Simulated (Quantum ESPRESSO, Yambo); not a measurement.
Planning a run of Yambo 5.3.0 on MoSe2 (P6_3/mmc). The input:

```
optics
chi
dipoles
Chimod= "HARTREE"
% QpntsRXd
 1 | 1 |
%
% BndsRnXd
 1 | 180 |
%
NGsBlkXd= 3 Ry
% EnRngeXd
 0 | 0.2 | eV
%
% DmRngeXd
 0.2 | 0.2 | eV
%
ETStpsXd= 3
% LongDrXd
 1 | 1 | 1 |
%
```

The database entry behind the starting cell has ideal inner coordinates that were not refined, so it need not match the best structure at ambient conditions.

```sh
OMP_NUM_THREADS=4 mpirun -n 2 yambo -F optics4.in -J optics4 -C optics4 > optics4.log
```

The stored states that it reads are on a 6×6×2 mesh. Symmetry: P6_3/mmc, No. 194, hexagonal system. The conventional cell has a = 3.288 Å, b = 3.288 Å, c = 12.900 Å, α = 90.00°, β = 90.00°, γ = 120.00°. Nearest to Mo lie 6 Se at 2.53 Å. Se has 3 Mo at 2.53 Å nearest. Farther neighbours and most contacts between anions are not listed.

Q: Estimate wall time and host memory on 2 MPI ranks of Arm Neoverse V2, shared host.

It took 84 s; on shared hardware allow 42 s to 2.8 min. Peak host memory was 5.5 GiB.

[Paths, hosts, dates, memory and timing lines, banners, echoed tables and standing remarks are left out of the program output.]

[Logs are printed without paths, hosts, clocks, repeated set-up lines and the standing remarks that a program may print on its own settings, such as how far it seeks lower states.]

[Runs of the session that timed out or met a known fault of the program may be left out.]

[Hosts, paths, dates, database ids (printed as entryN), source tags and the programs' standing remarks are cut or masked in the printed files.]

[This study's Quantum ESPRESSO runs used version 7.5.]
